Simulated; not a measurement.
The system is MoO2F2 (model structure).

The cell holds 5 atoms: 1 Mo, 2 F and 2 O. Its edges and angles: a = 4.004 Å, b = 4.004 Å, c = 18.560 Å, α = 90.0°, β = 90.0°, γ = 90.2°. All W replaced by Mo in a single layer of WO2F2. Vacuum lies along c.

```xyz
5
Lattice="4.0044 0.0018 0.0000 -0.0151 4.0043 0.0000 0.0000 0.0000 18.5600" Properties=species:S:1:pos:R:3
Mo    0.0679   -0.0677    9.2800
F     3.6982    0.3066    7.5015
F     3.6982    0.3066   11.0585
O     1.7802    0.1300    9.2800
O     3.8668    2.2253    9.2800
```

Level of theory: DFT, PBE, plane-wave PAW, default files, scalar-relativistic, independent-particle optical response without local fields. Settings: response mesh 10×10×1, line width 0.05 eV, scissors 0.8 eV, cutoff 420 eV, fixed occupations, geometry relaxed. Values taken over the cell's volume include its vacuum. Excitons and phonon-assisted transitions are missing, and so are local fields.

**Question.** What does the calculation give for the Im polarisability per area against photon energy?

Light drives vertical transitions, so the absorption sets in only above the least direct gap, 4.93 eV, apart from the broadening. The most distinct maxima of the Im polarisability per area, E ∥ x or y lie at 5.20, 5.85 and 7.95 eV, the highest at 5.85 eV. It passes 3 % of its top at 4.85 eV.

The Im polarisability per area, E ∥ x or y has structure finer than the step of the table below, so its rows give means over 1 eV, whole bins alone (the curve runs from 0 to 20 eV). Peaks (eV: height): 5.2: 7.25, 5.8: 11.0, 8.0: 4.36.

The Im polarisability per area, E ∥ x or y by photon energy; means over each step:

photon energy (eV), Im polarisability per area, E ∥ x or y (Å) and a bar:
```
        4        0.0 
        5        2.0 ##################
        6        3.3 ##############################
        7        0.5 #####
        8        1.9 #################
        9        1.1 ##########
       10        0.9 ########
       11        0.5 #####
       12        0.4 ###
       13        0.3 ###
       14        0.3 ###
       15        0.3 ###
       16        0.3 ###
       17        0.3 ###
       18        0.4 ###
       19        0.3 ###
```

Run time: 16 s on 4 threads of AMD EPYC 9R45 (Zen 5), shared host (SCF and optical response, PBE, MoO2F2, 5 atoms, k-mesh 7×7×1, cutoff 420 eV, dense mesh 10×10×1).

[Logs are printed without paths, hosts, clocks, repeated set-up lines and the standing remarks that a program may print on its own settings, such as how far it seeks lower states.]

[Hosts, paths, dates, database ids (printed as entryN), source tags and the programs' standing remarks are cut or masked in the printed files.]
